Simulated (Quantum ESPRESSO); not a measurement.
# FeI2 with spin–orbit coupling along several axes

Which axis do the moments of FeI2 prefer, and by how much?

Method: PBE; plane waves with PseudoDojo 0.4.1 SR PBE standard potentials, then spin–orbit coupling on the fully relativistic files of the same set, in Quantum ESPRESSO 7.5.

The database entry behind the starting cell has ideal inner coordinates that were not refined, so it need not match the best structure at ambient conditions.

## (1) The starting structure

The structure is trigonal, space group P-3m1 (No. 164). The conventional cell has a = 4.040 Å, b = 4.040 Å, c = 6.750 Å, α = 90.00°, β = 90.00°, γ = 120.00°. Nearest to Fe lie 6 I at 2.88 Å. Nearest to I lie 3 Fe at 2.88 Å. Farther neighbours and most contacts between anions are not listed.

The cell comes from the Crystallography Open Database.

## (2) Collinear run on scalar-relativistic files

pw.in reads:

```
&CONTROL
  calculation = 'scf'
  prefix = 'pwscf'
  outdir = './tmp'
  pseudo_dir = './pseudo'
  disk_io = 'low'
/
&SYSTEM
  ibrav = 0
  celldm(1) = 8
  nat = 3
  ntyp = 2
  ecutwfc = 76
  nbnd = 24
  occupations = 'smearing'
  smearing = 'fd'
  degauss = 0.00367493
  nspin = 2
  starting_magnetization(1) = 0.25
  starting_magnetization(2) = 0
/
&ELECTRONS
  conv_thr = 6d-11
  electron_maxstep = 150
  mixing_beta = 0.3
/
ATOMIC_SPECIES
Fe     55.8450 Fe.upf
I     126.9045 I.upf
CELL_PARAMETERS alat
   0.9543116929360    0.0000000000000    0.0000000000000
  -0.4771558464680    0.8264581692137    0.0000000000000
   0.0000000000000    0.0000000000000    1.5944564176530
ATOMIC_POSITIONS crystal
Fe      0.0000000000    0.0000000000    0.0000000000
I       0.3333333333    0.6666666667    0.2500000000
I       0.6666666667    0.3333333333    0.7500000000
K_POINTS automatic
6 6 6 0 0 0
```

Launch:

```
> OMP_NUM_THREADS=1 mpirun -n 4 pw.x -nk 4 -in pw.in > pw.out
```

Numbers of over 12 decimals in the logs are rounded to 6 here.

The program printed:

```text
Program PWSCF v.7.5 starts

     Message from routine setup:
     using ibrav=0 with symmetry is DISCOURAGED, use correct ibrav instead

     K-points division:     npool     =       4
     Subspace diagonalization in iterative solution of the eigenvalue problem:

     G-vector sticks info
     --------------------
     sticks:   dense  smooth     PW     G-vecs:    dense   smooth      PW
     Sum        1225    1225    349                57539    57539    8797

     Using Slab Decomposition

     bravais-lattice index     =            0
     lattice parameter (alat)  =       8.0000  a.u.
     unit-cell volume          =     643.8634 (a.u.)^3
     number of atoms/cell      =            3
     number of atomic types    =            2
     number of electrons       =        30.00
     number of Kohn-Sham states=           24
     kinetic-energy cutoff     =      76.0000  Ry
     charge density cutoff     =     304.0000  Ry
     scf convergence threshold =      6.0E-11
     mixing beta               =       0.3000
     number of iterations used =            8  plain     mixing
     Exchange-correlation= PBE
                           (   1   4   3   4   0   0   0)

     celldm(1)=   8.000000  celldm(2)=   0.000000  celldm(3)=   0.000000
     celldm(4)=   0.000000  celldm(5)=   0.000000  celldm(6)=   0.000000

     crystal axes: (cart. coord. in units of alat)
               a(1) = (   0.954312   0.000000   0.000000 )
               a(2) = (  -0.477156   0.826458   0.000000 )
               a(3) = (   0.000000   0.000000   1.594456 )

     reciprocal axes: (cart. coord. in units 2 pi/alat)
               b(1) = (  1.047876  0.604991 -0.000000 )
               b(2) = (  0.000000  1.209983  0.000000 )
               b(3) = (  0.000000 -0.000000  0.627173 )

     PseudoPot. # 1 for Fe read from file:
     Fe.upf
     Pseudo is Norm-conserving + core correction, Zval = 16.0
     Generated using ONCVPSP code by D. R. Hamann
     Using radial grid of 1426 points,  6 beta functions with:
                l(1) =   0
                l(2) =   0
                l(3) =   1
                l(4) =   1
                l(5) =   2
                l(6) =   2

     PseudoPot. # 2 for I  read from file:
     I.upf
     Pseudo is Norm-conserving + core correction, Zval =  7.0
     Generated using ONCVPSP code by D. R. Hamann
     Using radial grid of 1196 points,  6 beta functions with:
                l(1) =   0
                l(2) =   0
                l(3) =   1
                l(4) =   1
                l(5) =   2
                l(6) =   2

     atomic species   valence    mass     pseudopotential
     Fe               16.00    55.84500     Fe( 1.00)
     I                 7.00   126.90450     I ( 1.00)

     Starting magnetic structure
     atomic species   magnetization
     Fe              0.250
     I               0.000

     12 Sym. Ops., with inversion, found

   Cartesian axes

     site n.     atom                  positions (alat units)
         1        Fe     tau(   1) = (   0.0000000   0.0000000   0.0000000  )
         2        I      tau(   2) = (  -0.0000000   0.5509721   0.3986141  )
         3        I      tau(   3) = (   0.4771558   0.2754861   1.1958423  )

     number of k points=    34  Fermi-Dirac smearing, width (Ry)=  0.0037
                       cart. coord. in units 2pi/alat
        k(    1) = (   0.0000000   0.0000000   0.0000000), wk =   0.0046296
        k(    2) = (   0.0000000   0.0000000   0.1045288), wk =   0.0092593
        k(    3) = (   0.0000000   0.0000000   0.2090577), wk =   0.0092593
        k(    4) = (   0.0000000   0.0000000  -0.3135865), wk =   0.0046296
        k(    5) = (   0.0000000   0.2016638   0.0000000), wk =   0.0277778
        [... 29 further k-points ...]

     Dense  grid:    57539 G-vectors     FFT dimensions: (  45,  45,  72)

     Generating pointlists ...
     new r_m :   0.2805 (alat units)  2.2442 (a.u.) for type    1
     new r_m :   0.2805 (alat units)  2.2442 (a.u.) for type    2

     Initial potential from superposition of free atoms

     starting charge      29.9995, renormalised to      30.0000
     Starting wfcs are   18 randomized atomic wfcs +    6 random wfcs

     Self-consistent Calculation

     iteration #  1     ecut=    76.00 Ry     beta= 0.30
     Davidson diagonalization with overlap
     ethr =  1.00E-02,  avg # of iterations =  6.5

     Threshold (ethr) on eigenvalues was too large:
     Diagonalizing with lowered threshold

     Davidson diagonalization with overlap
     ethr =  6.40E-04,  avg # of iterations =  1.5

     total energy              =    -302.37854373 Ry
     estimated scf accuracy    <       0.19176293 Ry

     total magnetization       =     3.88 Bohr mag/cell
     absolute magnetization    =     3.88 Bohr mag/cell

     iteration #  2     ecut=    76.00 Ry     beta= 0.30
     Davidson diagonalization with overlap
     ethr =  6.39E-04,  avg # of iterations =  2.5

     total energy              =    -302.42111147 Ry
     estimated scf accuracy    <       0.16181669 Ry

     total magnetization       =     4.00 Bohr mag/cell
     absolute magnetization    =     4.01 Bohr mag/cell

     iteration #  3     ecut=    76.00 Ry     beta= 0.30
     Davidson diagonalization with overlap
     ethr =  5.39E-04,  avg # of iterations =  1.1

     total energy              =    -302.44057836 Ry
     estimated scf accuracy    <       0.01981776 Ry

     total magnetization       =     4.00 Bohr mag/cell
     absolute magnetization    =     4.00 Bohr mag/cell

     [... further iterations left out ...]

     iteration # 14     ecut=    76.00 Ry     beta= 0.30
     Davidson diagonalization with overlap
     ethr =  5.74E-10,  avg # of iterations =  2.3

     total energy              =    -302.44556020 Ry
     estimated scf accuracy    <       0.00000037 Ry

     total magnetization       =     4.00 Bohr mag/cell
     absolute magnetization    =     4.02 Bohr mag/cell

     iteration # 15     ecut=    76.00 Ry     beta= 0.30
     Davidson diagonalization with overlap
     ethr =  5.74E-10,  avg # of iterations =  2.0

     total energy              =    -302.44556029 Ry
     estimated scf accuracy    <       0.00000011 Ry

     total magnetization       =     4.00 Bohr mag/cell
     absolute magnetization    =     4.02 Bohr mag/cell

     iteration # 16     ecut=    76.00 Ry     beta= 0.30
     Davidson diagonalization with overlap
     ethr =  3.82E-10,  avg # of iterations =  1.5

     total energy              =    -302.44556031 Ry
     estimated scf accuracy    <       0.00000004 Ry

     total magnetization       =     4.00 Bohr mag/cell
     absolute magnetization    =     4.02 Bohr mag/cell

     iteration # 17     ecut=    76.00 Ry     beta= 0.30
     Davidson diagonalization with overlap
     ethr =  1.23E-10,  avg # of iterations =  2.0

     Magnetic moment per site  (integrated on atomic sphere of radius R)
     atom   1 (R=0.281)  charge= 14.6728  magn=  3.4971
     atom   2 (R=0.281)  charge=  4.5299  magn=  0.1554
     atom   3 (R=0.281)  charge=  4.5299  magn=  0.1554

     End of self-consistent calculation

     [... lines left out ...]
     the Fermi energy is     5.9882 ev

!    total energy              =    -302.44556034 Ry
     estimated scf accuracy    <          3.1E-11 Ry
     smearing contrib. (-TS)   =      -0.00226333 Ry
     internal energy E=F+TS    =    -302.44329701 Ry

     The total energy is F=E-TS. E is the sum of the following terms:
     one-electron contribution =    -244.78747960 Ry
     hartree contribution      =     131.14358049 Ry
     xc contribution           =     -51.45931977 Ry
     ewald contribution        =    -137.34007813 Ry

     total magnetization       =     4.00 Bohr mag/cell
     absolute magnetization    =     4.02 Bohr mag/cell

     convergence has been achieved in  17 iterations

=------------------------------------------------------------------------------=
   JOB DONE.
=------------------------------------------------------------------------------=
```

It took 90 s on 4 MPI ranks of Arm Neoverse V1, shared host; peak memory 0.59 GiB.

Spin moment in the atom's sphere by atom:

```
atom  spin moment in the atom's sphere (μB)
 Fe1                                   3.50
  I2                                   0.16
  I3                                   0.16
```

This step gave:

```yaml
smearing_term_ts: 0.03079 eV
magnetization: 4 μB
absolute_magnetization: 4.025 μB
final_state: ferromagnetic
```

## (3) One pass along [001] on 4×4×4

Each pass runs in a folder of its own that holds a copy of a collinear save from that input. The collinear spin density is turned to the axis, and its potential is diagonalised once with spin–orbit coupling on fully relativistic PseudoDojo files; the sums over occupied states, with the smearing term, are then compared.

pass.in reads:

```
&CONTROL
  calculation = 'nscf'
  prefix = 'pwscf'
  outdir = './tmp'
  pseudo_dir = './pseudo_fr'
  disk_io = 'low'
/
&SYSTEM
  ibrav = 0
  celldm(1) = 8
  nat = 3
  ntyp = 2
  ecutwfc = 76
  nbnd = 44
  occupations = 'smearing'
  smearing = 'fd'
  degauss = 0.00367493
  noncolin = .true.
  lspinorb = .true.
  lforcet = .true.
  starting_magnetization(1) = 0.25
  angle1(1) = 0
  angle2(1) = 0
  starting_magnetization(2) = 0
  angle1(2) = 0
  angle2(2) = 0
/
&ELECTRONS
  conv_thr = 6d-11
  electron_maxstep = 150
  mixing_beta = 0.3
  startingpot = 'file'
  startingwfc = 'random'
  diago_thr_init = 1d-09
  diago_full_acc = .true.
/
ATOMIC_SPECIES
Fe     55.8450 Fe.upf
I     126.9045 I.upf
CELL_PARAMETERS alat
   0.9543116929360    0.0000000000000    0.0000000000000
  -0.4771558464680    0.8264581692137    0.0000000000000
   0.0000000000000    0.0000000000000    1.5944564176530
ATOMIC_POSITIONS crystal
Fe      0.0000000000    0.0000000000    0.0000000000
I       0.3333333333    0.6666666667    0.2500000000
I       0.6666666667    0.3333333333    0.7500000000
K_POINTS automatic
4 4 4 0 0 0
```

Launch:

```
> OMP_NUM_THREADS=1 mpirun -n 4 pw.x -nk 4 -in pass.in > pass.out
```

The program printed:

```text
[banner, memory and clock lines left out]
Program PWSCF v.7.5 starts

     Fixed quantization axis for GGA:     0.000000    0.000000    1.000000
     Message from routine setup:
     using ibrav=0 with symmetry is DISCOURAGED, use correct ibrav instead

     bravais-lattice index     =            0
     lattice parameter (alat)  =       8.0000  a.u.
     unit-cell volume          =     643.8634 (a.u.)^3
     number of atoms/cell      =            3
     number of atomic types    =            2
     number of electrons       =        30.00
     number of Kohn-Sham states=           44
     kinetic-energy cutoff     =      76.0000  Ry
     charge density cutoff     =     304.0000  Ry
     Exchange-correlation= PBE
                           (   1   4   3   4   0   0   0)
     Noncollinear calculation with spin-orbit

     [... lines left out ...]
     PseudoPot. # 1 for Fe read from file:
     Fe.upf
     Pseudo is Norm-conserving + core correction, Zval = 16.0

     PseudoPot. # 2 for I  read from file:
     I.upf
     Pseudo is Norm-conserving + core correction, Zval =  7.0

     atomic species   valence    mass     pseudopotential
     Fe               16.00    55.84500     Fe( 1.00)
     I                 7.00   126.90450     I ( 1.00)

     12 Sym. Ops., with inversion, found

   Cartesian axes

     site n.     atom                  positions (alat units)
         1        Fe     tau(   1) = (   0.0000000   0.0000000   0.0000000  )
         2        I      tau(   2) = (  -0.0000000   0.5509721   0.3986141  )
         3        I      tau(   3) = (   0.4771558   0.2754861   1.1958423  )

     number of k points=    13  Fermi-Dirac smearing, width (Ry)=  0.0037

     Dense  grid:    57539 G-vectors     FFT dimensions: (  45,  45,  72)

     Generating pointlists ...
     new r_m :   0.2805 (alat units)  2.2442 (a.u.) for type    1
     new r_m :   0.2805 (alat units)  2.2442 (a.u.) for type    2
     Message from routine read_rhog:
     some spin components not found

 -----------
Spin angles Theta, Phi (degree) =   0.0000  0.0000
 -----------

     The potential is recalculated from file :
     [... lines left out ...]
     Starting wfcs are random

     Band Structure Calculation
     Davidson diagonalization with overlap

     ethr =  1.00E-09,  avg # of iterations = 47.8

     End of band structure calculation

------
 eband, Ef (eV) =   -421.132858        6.046363
------
     [... lines left out ...]
     the Fermi energy is     6.0464 ev
     (compare with:     5.9882 eV, computed in scf)
```

The job ended after 62 s (4 MPI ranks; peak memory 0.61 GiB; 4.1 min of CPU time).

## (4) One pass along [100] on 4×4×4

Edit pass.in of step 3 so:

```diff
@@ -21,6 +21,6 @@
   starting_magnetization(1) = 0.25
-  angle1(1) = 0
+  angle1(1) = 90
   angle2(1) = 0
   starting_magnetization(2) = 0
-  angle1(2) = 0
+  angle1(2) = 90
   angle2(2) = 0
```

The program printed:

```text
     [... lines left out ...]
Program PWSCF v.7.5 starts
     [... lines left out ...]
     number of atoms/cell      =            3
     [... lines left out ...]
     number of electrons       =        30.00
     number of Kohn-Sham states=           44
     kinetic-energy cutoff     =      76.0000  Ry
     charge density cutoff     =     304.0000  Ry
     [... lines left out ...]
     Noncollinear calculation with spin-orbit
     [... lines left out ...]
      4 Sym. Ops., with inversion, found
     [... lines left out ...]
     number of k points=    24  Fermi-Dirac smearing, width (Ry)=  0.0037
     [... lines left out ...]
Spin angles Theta, Phi (degree) =  90.0000  0.0000
     [... lines left out ...]
 eband, Ef (eV) =   -421.130534        6.049337
     [... lines left out ...]
     the Fermi energy is     6.0493 ev
     (compare with:     5.9882 eV, computed in scf)
```

Elapsed: 93 s, on 4 MPI ranks; peak memory 0.73 GiB; 6.2 min of CPU time.

## (5) One pass along [210] on 4×4×4

Edit pass.in of step 4 so:

```diff
@@ -22,6 +22,6 @@
   angle1(1) = 90
-  angle2(1) = 0
+  angle2(1) = 30
   starting_magnetization(2) = 0
   angle1(2) = 90
-  angle2(2) = 0
+  angle2(2) = 30
 /
```

The program printed:

```text
     [... lines left out ...]
Program PWSCF v.7.5 starts
     [... lines left out ...]
     number of atoms/cell      =            3
     [... lines left out ...]
     number of electrons       =        30.00
     number of Kohn-Sham states=           44
     kinetic-energy cutoff     =      76.0000  Ry
     charge density cutoff     =     304.0000  Ry
     [... lines left out ...]
     Noncollinear calculation with spin-orbit
     [... lines left out ...]
      4 Sym. Ops., with inversion, found
     [... lines left out ...]
     number of k points=    24  Fermi-Dirac smearing, width (Ry)=  0.0037
     [... lines left out ...]
Spin angles Theta, Phi (degree) =  90.0000 30.0000
     [... lines left out ...]
 eband, Ef (eV) =   -421.130534        6.049337
     [... lines left out ...]
     the Fermi energy is     6.0493 ev
     (compare with:     5.9882 eV, computed in scf)
```

It took 93 s on 4 MPI ranks; peak memory 0.73 GiB.

## (6) One pass along [001] on 6×6×6

Edit pass.in of step 5 so:

```diff
@@ -21,7 +21,7 @@
   starting_magnetization(1) = 0.25
-  angle1(1) = 90
-  angle2(1) = 30
+  angle1(1) = 0
+  angle2(1) = 0
   starting_magnetization(2) = 0
-  angle1(2) = 90
-  angle2(2) = 30
+  angle1(2) = 0
+  angle2(2) = 0
 /
@@ -48,2 +48,2 @@
 K_POINTS automatic
-4 4 4 0 0 0
+6 6 6 0 0 0
```

The program printed:

```text
     [... lines left out ...]
Program PWSCF v.7.5 starts
     [... lines left out ...]
     number of atoms/cell      =            3
     [... lines left out ...]
     number of electrons       =        30.00
     number of Kohn-Sham states=           44
     kinetic-energy cutoff     =      76.0000  Ry
     charge density cutoff     =     304.0000  Ry
     [... lines left out ...]
     Noncollinear calculation with spin-orbit
     [... lines left out ...]
     12 Sym. Ops., with inversion, found
     [... lines left out ...]
     number of k points=    34  Fermi-Dirac smearing, width (Ry)=  0.0037
     [... lines left out ...]
Spin angles Theta, Phi (degree) =   0.0000  0.0000
     [... lines left out ...]
 eband, Ef (eV) =   -421.145737        6.007058
     [... lines left out ...]
     the Fermi energy is     6.0071 ev
     (compare with:     5.9882 eV, computed in scf)
```

Wall time 2.3 min (4 MPI ranks); peak memory 0.8 GiB; 9 min of CPU time.

## (7) One pass along [100] on 6×6×6

Edit pass.in of step 6 so:

```diff
@@ -21,6 +21,6 @@
   starting_magnetization(1) = 0.25
-  angle1(1) = 0
+  angle1(1) = 90
   angle2(1) = 0
   starting_magnetization(2) = 0
-  angle1(2) = 0
+  angle1(2) = 90
   angle2(2) = 0
```

The program printed:

```text
     [... lines left out ...]
Program PWSCF v.7.5 starts
     [... lines left out ...]
     number of atoms/cell      =            3
     [... lines left out ...]
     number of electrons       =        30.00
     number of Kohn-Sham states=           44
     kinetic-energy cutoff     =      76.0000  Ry
     charge density cutoff     =     304.0000  Ry
     [... lines left out ...]
     Noncollinear calculation with spin-orbit
     [... lines left out ...]
      4 Sym. Ops., with inversion, found
     [... lines left out ...]
     number of k points=    68  Fermi-Dirac smearing, width (Ry)=  0.0037
     [... lines left out ...]
Spin angles Theta, Phi (degree) =  90.0000  0.0000
     [... lines left out ...]
 eband, Ef (eV) =   -421.144188        6.008148
     [... lines left out ...]
     the Fermi energy is     6.0081 ev
     (compare with:     5.9882 eV, computed in scf)
```

Run time: 4.3 min. Hardware: 4 MPI ranks; peak memory 1.1 GiB.

## (8) One pass along [210] on 6×6×6

Edit pass.in of step 7 so:

```diff
@@ -22,6 +22,6 @@
   angle1(1) = 90
-  angle2(1) = 0
+  angle2(1) = 30
   starting_magnetization(2) = 0
   angle1(2) = 90
-  angle2(2) = 0
+  angle2(2) = 30
 /
```

The program printed:

```text
     [... lines left out ...]
Program PWSCF v.7.5 starts
     [... lines left out ...]
     number of atoms/cell      =            3
     [... lines left out ...]
     number of electrons       =        30.00
     number of Kohn-Sham states=           44
     kinetic-energy cutoff     =      76.0000  Ry
     charge density cutoff     =     304.0000  Ry
     [... lines left out ...]
     Noncollinear calculation with spin-orbit
     [... lines left out ...]
      4 Sym. Ops., with inversion, found
     [... lines left out ...]
     number of k points=    68  Fermi-Dirac smearing, width (Ry)=  0.0037
     [... lines left out ...]
Spin angles Theta, Phi (degree) =  90.0000 30.0000
     [... lines left out ...]
 eband, Ef (eV) =   -421.144188        6.008148
     [... lines left out ...]
     the Fermi energy is     6.0081 ev
     (compare with:     5.9882 eV, computed in scf)
```

The job ended after 4.3 min (4 MPI ranks; peak memory 1.1 GiB; 17 min of CPU time).

[end of part 1 of 2]

[Logs and program files are shortened in this print: banners, set-up blocks, solver, clock and traceback lines can be left out without a mark of their own.]

[Logs are printed without paths, hosts, clocks, repeated set-up lines and the standing remarks that a program may print on its own settings, such as how far it seeks lower states.]

[Hosts, paths, dates, database ids (printed as entryN), source tags and the programs' standing remarks are cut or masked in the printed files.]

[Where a cell is said to come from a database of computed structures, the database is the Materials Project.]
